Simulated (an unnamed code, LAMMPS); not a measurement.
**Glassy NaFeSi2O6 (120 atoms): geometry optimisation**

Wanted: the relaxed structure of glassy NaFeSi2O6 (120 atoms) and its electronic structure.

Program: the unnamed code. Level of theory: Kohn-Sham DFT, PBE, PAW (set soft_2), plane waves. Results are calculated unless marked as measured.

**What experiment says.** Gaussian fit of the first maximum of the total correlation function from room-temperature neutron diffraction (“Nature and distribution of iron sites in a sodium silicate glass   investigated by neutron diffraction and EPSR simulation”, 2008, arxiv:0805.1850): nearest Si–O distance 1.63 Å; number of O about Si 3.9; nearest Fe–O distance 1.89 Å (by neutron diffraction, T(r) peak position); nearest O–O distance 2.66 Å (by neutron diffraction, T(r) peak position); number of O about Fe 4.3 (by neutron diffraction with Fe isotope substitution, Gaussian fit).

Most raw output is cut from this account.

## Step 1: Set-up

The cell holds 120 atoms: 12 Fe, 12 Na, 72 O and 24 Si. Cell: a = 11.856 Å, b = 11.856 Å, c = 11.856 Å, α = 90.0°, β = 90.0°, γ = 90.0°. 120 atoms (12 Fe, 12 Na, 72 O, 24 Si) placed at random at 2.76 g/cm³, melted at 4500 K for 20 ps at fixed volume with the Morse and Coulomb pair potential with partial charges (Pedone, Malavasi, Menziani, Cormack and Segre, J. Phys. Chem. B 110, 11780 (2006)). Quenched from 4500 K to 300 K at 10 K/ps and fixed volume, held 5 ps.

Before any run, some limits are plain. The quench rate of 10 K/ps far exceeds what a furnace or splat quench reaches, so expect more defects and frozen-in strain than in a real sample. The starting topology of bonds comes from the classical model. Without a Hubbard term or exact exchange, open shells on Fe are likely too delocalised. Only the Γ point is sampled, in a cell whose shortest periodic width is 12 Å.

## Step 2: How the cell was made

A classical potential supplies the starting structure, since it reaches far longer times than DFT.

This step: classical MD, Morse and Coulomb pair potential with partial charges (Pedone, Malavasi, Menziani, Cormack and Segre, J. Phys. Chem. B 110, 11780 (2006)) (LAMMPS 22 Jul 2025 - Update 4).

File in.lmp:

```
# melt-quench of Fe12Na12O72Si24
units metal
atom_style charge
boundary p p p
region box block 0 11.8563 0 11.8563 0 11.8563
create_box 4 box
mass 1 55.8450   # Fe
mass 2 22.9898   # Na
mass 3 15.9990   # O
mass 4 28.0850   # Si
create_atoms 1 random 12 710683 NULL overlap 1.5 maxtry 2000
create_atoms 2 random 12 710690 NULL overlap 1.5 maxtry 2000
create_atoms 3 random 72 710697 NULL overlap 1.5 maxtry 2000
create_atoms 4 random 24 710704 NULL overlap 1.5 maxtry 2000
pair_style hybrid/overlay pedone 5.5 coul/long 8.0
pair_coeff * * coul/long
pair_coeff 1 3 pedone 0.418981 1.620376 2.382183 2   # Fe-O
pair_coeff 2 3 pedone 0.023363 1.763867 3.006315 5   # Na-O
pair_coeff 3 3 pedone 0.042395 1.379316 3.618701 22   # O-O
pair_coeff 3 4 pedone 0.340554 2.006700 2.100000 1   # Si-O
set type 1 charge 1.8
set type 2 charge 0.6
set type 3 charge -1.2
set type 4 charge 2.4
kspace_style pppm 1.0e-4
neigh_modify delay 0 every 1 check yes
thermo_style custom step time temp pe press density
thermo_modify norm yes
timestep 0.002
thermo 100
min_style cg
minimize 1e-4 1e-4 200 2000
reset_timestep 0
velocity all create 4500 710684 mom yes dist gaussian
# [... 11 lines left out ...]
fix md all nvt temp 4500 300 0.2
run 210000 post no
unfix md
thermo 1250
fix md all nvt temp 300 300 0.2
run 2500 post no
unfix md
write_dump all custom glass.dump id type xs ys zs modify sort id
```

Command:

```sh
> lmp -in in.lmp -log none -nocite
```

## Step 3: Single point at the start

The forces at the start show how far the geometry lies from a minimum of this functional.

File input.yaml:

```yaml
crystal:
  lattice:
    - [11.8563, 0.0, 0.0]
    - [0.0, 11.8563, 0.0]
    - [0.0, 0.0, 11.8563]
  atoms:
    - { symbol: Fe, position: [0.81075, 0.89576, 0.22301], spin: 5.0 }
    - { symbol: Fe, position: [0.61368, 0.79075, 0.36216], spin: -5.0 }
    - { symbol: Fe, position: [0.97542, 0.8796, 0.02082], spin: 5.0 }
    - { symbol: Fe, position: [0.78473, 0.59928, 0.34863], spin: -5.0 }
    - { symbol: Fe, position: [0.17994, 0.61162, 0.71066], spin: -5.0 }
    - { symbol: Fe, position: [0.80369, 0.88847, 0.50398], spin: 5.0 }
    - { symbol: Fe, position: [0.82306, 0.16868, 0.17442], spin: 5.0 }
    - { symbol: Fe, position: [0.67748, 0.78195, 0.05121], spin: -5.0 }
    - { symbol: Fe, position: [0.00043, 0.99831, 0.29253], spin: -5.0 }
    - { symbol: Fe, position: [0.92245, 0.14006, 0.54659], spin: -5.0 }
    - { symbol: Fe, position: [0.19234, 0.578, 0.16092], spin: 5.0 }
    - { symbol: Fe, position: [0.91439, 0.6075, 0.13739], spin: -5.0 }
    - { symbol: Na, position: [0.69331, 0.30638, 0.73324] }
    - { symbol: Na, position: [0.80837, 0.74991, 0.78513] }
    - { symbol: Na, position: [0.89428, 0.44867, 0.69972] }
    - { symbol: Na, position: [0.51113, 0.9743, 0.96934] }
    - { symbol: Na, position: [0.30437, 0.73675, 0.4323] }
    - { symbol: Na, position: [0.03893, 0.49009, 0.3838] }
    - { symbol: Na, position: [0.51524, 0.78592, 0.68706] }
    - { symbol: Na, position: [0.88367, 0.37846, 0.91835] }
    - { symbol: Na, position: [0.01487, 0.93405, 0.77303] }
    - { symbol: Na, position: [0.26496, 0.79213, 0.98519] }
    - { symbol: Na, position: [0.96723, 0.1488, 0.97152] }
    - { symbol: Na, position: [0.60465, 0.27028, 0.03575] }
    - { symbol: O, position: [0.68602, 0.65334, 0.94672] }
    - { symbol: O, position: [0.25882, 0.45433, 0.2698] }
    - { symbol: O, position: [0.94772, 0.87646, 0.59041] }
    - { symbol: O, position: [0.13508, 0.75345, 0.64509] }
    - { symbol: O, position: [0.04868, 0.76106, 0.44436] }
    - { symbol: O, position: [0.40234, 0.56378, 0.41002] }
    - { symbol: O, position: [0.32425, 0.6438, 0.11135] }
    - { symbol: O, position: [0.69583, 0.93529, 0.991] }
    - { symbol: O, position: [0.44008, 0.78059, 0.25156] }
    - { symbol: O, position: [0.51375, 0.55259, 0.59272] }
    - { symbol: O, position: [0.32023, 0.29302, 0.90967] }
    - { symbol: O, position: [0.08132, 0.6669, 0.06212] }
    - { symbol: O, position: [0.69269, 0.88879, 0.63986] }
    - { symbol: O, position: [0.43393, 0.94018, 0.76585] }
    - { symbol: O, position: [0.21514, 0.13831, 0.41774] }
    - { symbol: O, position: [0.95998, 0.28825, 0.78858] }
    - { symbol: O, position: [0.71373, 0.04424, 0.80075] }
    - { symbol: O, position: [0.66364, 0.34926, 0.42659] }
    - { symbol: O, position: [0.33724, 0.59327, 0.70943] }
    - { symbol: O, position: [0.52672, 0.54926, 0.82072] }
    - { symbol: O, position: [0.61926, 0.37275, 0.21733] }
    - { symbol: O, position: [0.75357, 0.55501, 0.18804] }
    - { symbol: O, position: [0.85771, 0.78319, 0.09693] }
    - { symbol: O, position: [0.85203, 0.27179, 0.53601] }
    - { symbol: O, position: [0.00803, 0.11679, 0.41152] }
    - { symbol: O, position: [0.03542, 0.47357, 0.16941] }
    - { symbol: O, position: [0.6191, 0.59792, 0.38888] }
    - { symbol: O, position: [0.24782, 0.12673, 0.04469] }
    - { symbol: O, position: [0.14485, 0.6635, 0.28602] }
    - { symbol: O, position: [0.1277, 0.18447, 0.86626] }
    - { symbol: O, position: [0.68149, 0.79242, 0.22015] }
    - { symbol: O, position: [0.45098, 0.365, 0.36037] }
    - { symbol: O, position: [0.8952, 0.98763, 0.91842] }
    - { symbol: O, position: [0.50402, 0.73924, 0.48632] }
    - { symbol: O, position: [0.92461, 0.55956, 0.98146] }
    - { symbol: O, position: [0.93117, 0.28193, 0.1132] }
    - { symbol: O, position: [0.14089, 0.31732, 0.05626] }
    - { symbol: O, position: [0.42019, 0.39066, 0.73613] }
    - { symbol: O, position: [0.84101, 0.45508, 0.40243] }
    - { symbol: O, position: [0.90941, 0.01893, 0.15456] }
    - { symbol: O, position: [0.7358, 0.48579, 0.80959] }
    - { symbol: O, position: [0.32874, 0.94049, 0.3671] }
    - { symbol: O, position: [0.79408, 0.06069, 0.58926] }
    - { symbol: O, position: [0.53239, 0.57946, 0.16687] }
    - { symbol: O, position: [0.27936, 0.40326, 0.49034] }
    - { symbol: O, position: [0.12528, 0.93551, 0.02233] }
    - { symbol: O, position: [0.1545, 0.3002, 0.67742] }
    - { symbol: O, position: [0.11977, 0.49934, 0.60672] }
    - { symbol: O, position: [0.927, 0.65595, 0.28419] }
    - { symbol: O, position: [0.11391, 0.58849, 0.85315] }
    - { symbol: O, position: [0.0802, 0.27321, 0.26771] }
    - { symbol: O, position: [0.39041, 0.16259, 0.75115] }
    - { symbol: O, position: [0.15745, 0.93669, 0.51731] }
    - { symbol: O, position: [0.56763, 0.06383, 0.64835] }
    [... 36 atom lines left out ...]
    - { symbol: Si, position: [0.07207, 0.8298, 0.56027] }
    - { symbol: Si, position: [0.20198, 0.01728, 0.1078] }
    - { symbol: Si, position: [0.03905, 0.72783, 0.31325] }
    - { symbol: Si, position: [0.06617, 0.21977, 0.7467] }
    - { symbol: Si, position: [0.02177, 0.63891, 0.93695] }
    - { symbol: Si, position: [0.10522, 0.20682, 0.37752] }
magnetization:
  spin_polarized: true
kpoints:
  mp_grid: { grid: [1, 1, 1] }
hamiltonian:
  xc: pbe
scf:
  occupations: { method: fermi_dirac, width: 0.05 }
  lower_state_search: "off"
output:
  forces: true
```

Command:

```sh
> dft run input.yaml --threads 4 --pin off --max-ram 8192MiB --backend cpu --events-out ev --progress --plain --runs-dir out
```

It took 57 s on 4 threads of Intel Xeon 6975P-C (Granite Rapids), shared host; peak memory 4.5 GiB; 3.7 min of CPU time.

The run gave:

| Quantity | Value |
| --- | --- |
| free energy | -127791.9421 eV |
| free energy per atom | -1064.9328 eV/atom |
| SCF cycles | 31 |
| r.m.s. force component | 1.205 eV/Å |
| longest force | 5.276 eV/Å |
| Fermi energy | 4.754 eV |
| total moment | -9.524 μB |
| absolute moment | 54.67 μB |

The r.m.s. force component of 1.2 eV/Å sets the starting point.

Neighbours are counted within 2.12 Å (O-Si), 2.58 Å (O-Fe), 2.88 Å (O-Na).

Length of the force by element and coordination:

| element | coordination | atoms | mean length of the force (eV/Å) | spread | least | most |
| --- | --- | --- | --- | --- | --- | --- |
| Fe | all | 12 | 1.40 | 0.642 | 0.602 | 2.82 |
| Fe | 4 | 2 | 1.35 | 0.622 | 0.729 | 1.97 |
| Fe | 5 | 7 | 1.25 | 0.506 | 0.602 | 2.05 |
| Fe | 6 | 3 | 1.81 | 0.759 | 0.992 | 2.82 |
| Na | all | 12 | 0.496 | 0.298 | 0.212 | 1.34 |
| Na | 2 | 2 | 0.631 | 0.0574 | 0.574 | 0.689 |
| Na | 3 | 3 | 0.512 | 0.154 | 0.338 | 0.713 |
| Na | 4 | 4 | 0.550 | 0.454 | 0.268 | 1.34 |
| Na | 5 | 1 | 0.212 | 0 | 0.212 | 0.212 |
| Na | 6 | 2 | 0.371 | 0.0308 | 0.340 | 0.401 |
| O | all | 72 | 1.85 | 0.965 | 0.237 | 5.28 |
| O | 2 | 29 | 1.87 | 0.809 | 0.777 | 4.84 |
| O | 3 | 28 | 1.83 | 0.923 | 0.563 | 3.81 |
| O | 4 | 14 | 1.92 | 1.28 | 0.237 | 5.28 |
| O | 5 | 1 | 0.704 | 0 | 0.704 | 0.704 |
| Si | all | 24 | 2.52 | 1.02 | 0.446 | 5.04 |

## Step 4: Relaxation

With the cell held, the atoms are moved downhill towards a nearby minimum.

input.yaml, as its differences from that of step 3:

```diff
@@ -18 +18,4 @@
   forces: true
+relax:
+  f_tol: 0.03
+  max_steps: 63
```

It took 11 min on 4 threads; peak memory 4.6 GiB; 44 min of CPU time.

Step by step (22 of 25):

| step | energy less that of the first step (eV) | largest force component (eV/Å) |
| --- | --- | --- |
| 1 | 0.0000 | 4.4374 |
| 2 | -4.9839 | 2.5210 |
| 3 | -8.2744 | 0.7603 |
| 4 | -9.0331 | 0.4916 |
| 6 | -9.8824 | 0.4810 |
| 7 | -10.1699 | 0.4005 |
| 8 | -10.3470 | 0.6332 |
| 9 | -10.5728 | 0.2757 |
| 10 | -10.6465 | 0.3609 |
| 11 | -10.7510 | 0.2283 |
| 12 | -10.7922 | 0.1914 |
| 14 | -10.8701 | 0.2658 |
| 15 | -10.9058 | 0.0640 |
| 16 | -10.9269 | 0.1006 |
| 17 | -10.9478 | 0.1123 |
| 18 | -10.9545 | 0.0844 |
| 19 | -10.9637 | 0.0673 |
| 20 | -10.9668 | 0.0596 |
| 22 | -10.9727 | 0.0428 |
| 23 | -10.9734 | 0.0320 |
| 24 | -10.9729 | 0.0233 |
| 25 | -10.9740 | 0.0230 |

Relaxation steps 21, 24 were tried and not accepted.

The atoms that moved most (Å):

| atom | dx | dy | dz | length |
| --- | --- | --- | --- | --- |
| O36 | 0.636 | -0.554 | -0.402 | 0.934 |
| Fe2 | 0.237 | 0.318 | 0.806 | 0.898 |
| O47 | -0.683 | 0.522 | -0.099 | 0.866 |
| O55 | 0.063 | -0.135 | 0.823 | 0.836 |
| Na16 | -0.379 | 0.547 | -0.476 | 0.818 |
| O74 | -0.642 | 0.030 | -0.491 | 0.808 |
| O32 | -0.446 | 0.157 | -0.592 | 0.757 |
| Fe12 | -0.025 | -0.680 | 0.252 | 0.725 |

The relaxation changed the energy by -91.5 meV/atom, and atoms moved by 0.39 Å r.m.s., 0.93 Å at most.

## Step 5: Structure statistics after relaxation

Bonds before and after, by the cutoffs listed below:

| pair | bonds before | bonds after | mean before (Å) | mean after (Å) | spread before (Å) | spread after (Å) |
| --- | --- | --- | --- | --- | --- | --- |
| O-Si | 96 | 96 | 1.621 | 1.643 | 0.048 | 0.023 |
| O-Fe | 61 | 55 | 2.028 | 1.973 | 0.148 | 0.139 |
| O-Na | 40 | 44 | 2.440 | 2.405 | 0.151 | 0.117 |

Density 2.76 g/cm³, 13.89 Å³ an atom.

Pair distribution functions g(r), in bins of 0.2 Å:

| r (Å) | total | O-O | O-Si | O-Fe | O-Na | Si-Si | Si-Fe |
| --- | --- | --- | --- | --- | --- | --- | --- |
| 1.50 | 0.11 | 0.00 | 0.46 | 0.00 | 0.00 | 0.00 | 0.00 |
| 1.70 | 3.19 | 0.00 | 13.18 | 0.24 | 0.00 | 0.00 | 0.00 |
| 1.90 | 0.98 | 0.00 | 0.00 | 8.21 | 0.00 | 0.00 | 0.00 |
| 2.10 | 0.24 | 0.00 | 0.00 | 1.64 | 0.33 | 0.00 | 0.00 |
| 2.30 | 0.43 | 0.00 | 0.00 | 0.74 | 2.85 | 0.00 | 0.00 |
| 2.50 | 0.48 | 0.51 | 0.00 | 0.13 | 2.38 | 0.00 | 0.00 |
| 2.70 | 1.96 | 5.05 | 0.05 | 0.32 | 0.63 | 0.00 | 0.00 |
| 2.90 | 0.71 | 1.24 | 0.00 | 0.27 | 0.84 | 1.05 | 0.55 |
| 3.10 | 1.00 | 1.03 | 0.12 | 0.39 | 0.72 | 5.02 | 3.10 |
| 3.30 | 0.96 | 0.71 | 0.59 | 0.35 | 0.85 | 0.88 | 3.38 |
| 3.50 | 1.06 | 0.90 | 1.02 | 1.19 | 0.57 | 0.00 | 1.70 |
| 3.70 | 1.09 | 0.63 | 1.67 | 1.34 | 1.41 | 0.00 | 0.17 |
| 3.90 | 0.93 | 0.60 | 1.56 | 0.96 | 1.02 | 0.00 | 1.05 |
| 4.10 | 1.18 | 0.81 | 1.54 | 2.05 | 0.92 | 1.22 | 0.41 |
| 4.30 | 1.06 | 0.64 | 1.87 | 1.29 | 1.04 | 0.86 | 0.63 |
| 4.50 | 0.88 | 0.85 | 0.76 | 1.44 | 0.80 | 1.03 | 0.90 |
| 4.70 | 0.97 | 0.93 | 0.76 | 1.15 | 1.44 | 1.25 | 1.03 |
| 4.90 | 1.00 | 1.33 | 0.77 | 0.83 | 1.02 | 0.96 | 0.67 |
| 5.10 | 1.12 | 1.65 | 0.68 | 0.79 | 1.06 | 1.15 | 0.70 |
| 5.30 | 1.02 | 1.29 | 0.68 | 0.87 | 0.99 | 1.48 | 1.23 |
| 5.50 | 0.98 | 1.04 | 0.84 | 0.68 | 1.02 | 1.29 | 1.21 |
| 5.70 | 0.92 | 0.88 | 1.03 | 0.88 | 0.73 | 1.42 | 1.28 |

Bonds by pair of elements; cutoffs follow the first minimum of g(r), held within bounds set by covalent radii, and pairs that aren't listed don't count as bonded:

| pair A-B | cutoff (Å) | bonds | mean length (Å) | spread (Å) | shortest (Å) | B about A | A about B |
| --- | --- | --- | --- | --- | --- | --- | --- |
| O-Si | 2.08 | 96 | 1.64 | 0.023 | 1.58 | 1.33 | 4 |
| O-Fe | 2.52 | 55 | 1.97 | 0.139 | 1.80 | 0.764 | 4.58 |
| O-Na | 2.71 | 44 | 2.40 | 0.117 | 2.13 | 0.611 | 3.67 |

How many atoms have how many bonded neighbours:

| element | mean | 2 | 3 | 4 | 5 | 6 |
| --- | --- | --- | --- | --- | --- | --- |
| Fe | 4.58 | 0 | 0 | 6 | 5 | 1 |
| Na | 3.67 | 0 | 7 | 3 | 1 | 1 |
| O | 2.71 | 29 | 35 | 8 | 0 | 0 |
| Si | 4 | 0 | 0 | 24 | 0 | 0 |

Bond angles (no mean is given where the spread exceeds 20°):

| angle | count | mean (°) | spread (°) |
| --- | --- | --- | --- |
| O-Si-O | 144 | 109 | 3.9 |
| O-Fe-O | 101 | - | - |
| O-Na-O | 64 | - | - |
| Na-O-Si | 52 | 111 | 13.6 |
| Fe-O-Si | 41 | 130 | 15.3 |

Oxygen atoms by the number of network formers (Si, P, Ge, B, Al, As, Ga) bound to them:

| network formers bound to O | O atoms | per cent |
| --- | --- | --- |
| 0 | 5 | 6.9 |
| 1 | 38 | 52.8 |
| 2 | 29 | 40.3 |

Network units: each former by its oxygen neighbours and how many of them bridge to another former:

| former | O neighbours | bridging O | atoms |
| --- | --- | --- | --- |
| Si | 4 | 0 | 1 |
| Si | 4 | 1 | 3 |
| Si | 4 | 2 | 9 |
| Si | 4 | 3 | 7 |
| Si | 4 | 4 | 4 |

Bond length by coordination (bonds to H left out):

| element | coordination | atoms | mean bond length (Å) |
| --- | --- | --- | --- |
| Fe | 4 | 6 | 1.91 |
| Fe | 5 | 5 | 2.00 |
| Fe | 6 | 1 | 2.13 |
| Na | 3 | 7 | 2.4 |
| Na | 4 | 3 | 2.38 |
| Na | 5 | 1 | 2.45 |
| Na | 6 | 1 | 2.43 |
| O | 2 | 29 | 1.68 |
| O | 3 | 35 | 1.97 |
| O | 4 | 8 | 2.14 |

Rings of the network by King's shortest-path rule, up to 12 atoms, one path for each pair of neighbours; H, halogens, alkali and alkaline-earth atoms are left out, and the last column divides by all other atoms, bonded or not:

| ring size (atoms) | rings | per network atom |
| --- | --- | --- |
| 4 | 3 | 0.028 |
| 6 | 12 | 0.111 |
| 8 | 21 | 0.194 |
| 10 | 25 | 0.231 |
| 12 | 25 | 0.231 |

First main peaks of g(r), for some of the pairs, lie near 2.7 Å (O-O), 1.6 Å (O-Si), 1.9 Å (O-Fe), 2.4 Å (O-Na), 3.1 Å (Si-Si) and 3.3 Å (Si-Fe). By these cutoffs 50 % of Fe atoms have 4, 58 % of Na atoms have 3, 49 % of O atoms have 3 and all Si atoms have 4 bonded neighbours. The O-Si-O angle averages 109° with a spread of 4°. Counting bonds to Si alone, not to Fe, 40 % of the oxygens join two of these atoms and 53 % one; 7 % join none. The commonest Si unit has 4 oxygens, 2 of them shared with other formers (9 of 24 atoms). Rings of 10 and 12 atoms are the most common (29 % each of those counted); sizes run from 4 to 12, where the search stops.

(Part 1 of 2 ends here.)

[Logs are printed without paths, hosts, clocks, repeated set-up lines and the standing remarks that a program may print on its own settings, such as how far it seeks lower states.]

[Hosts, paths, dates, database ids (printed as entryN), source tags and the programs' standing remarks are cut or masked in the printed files.]
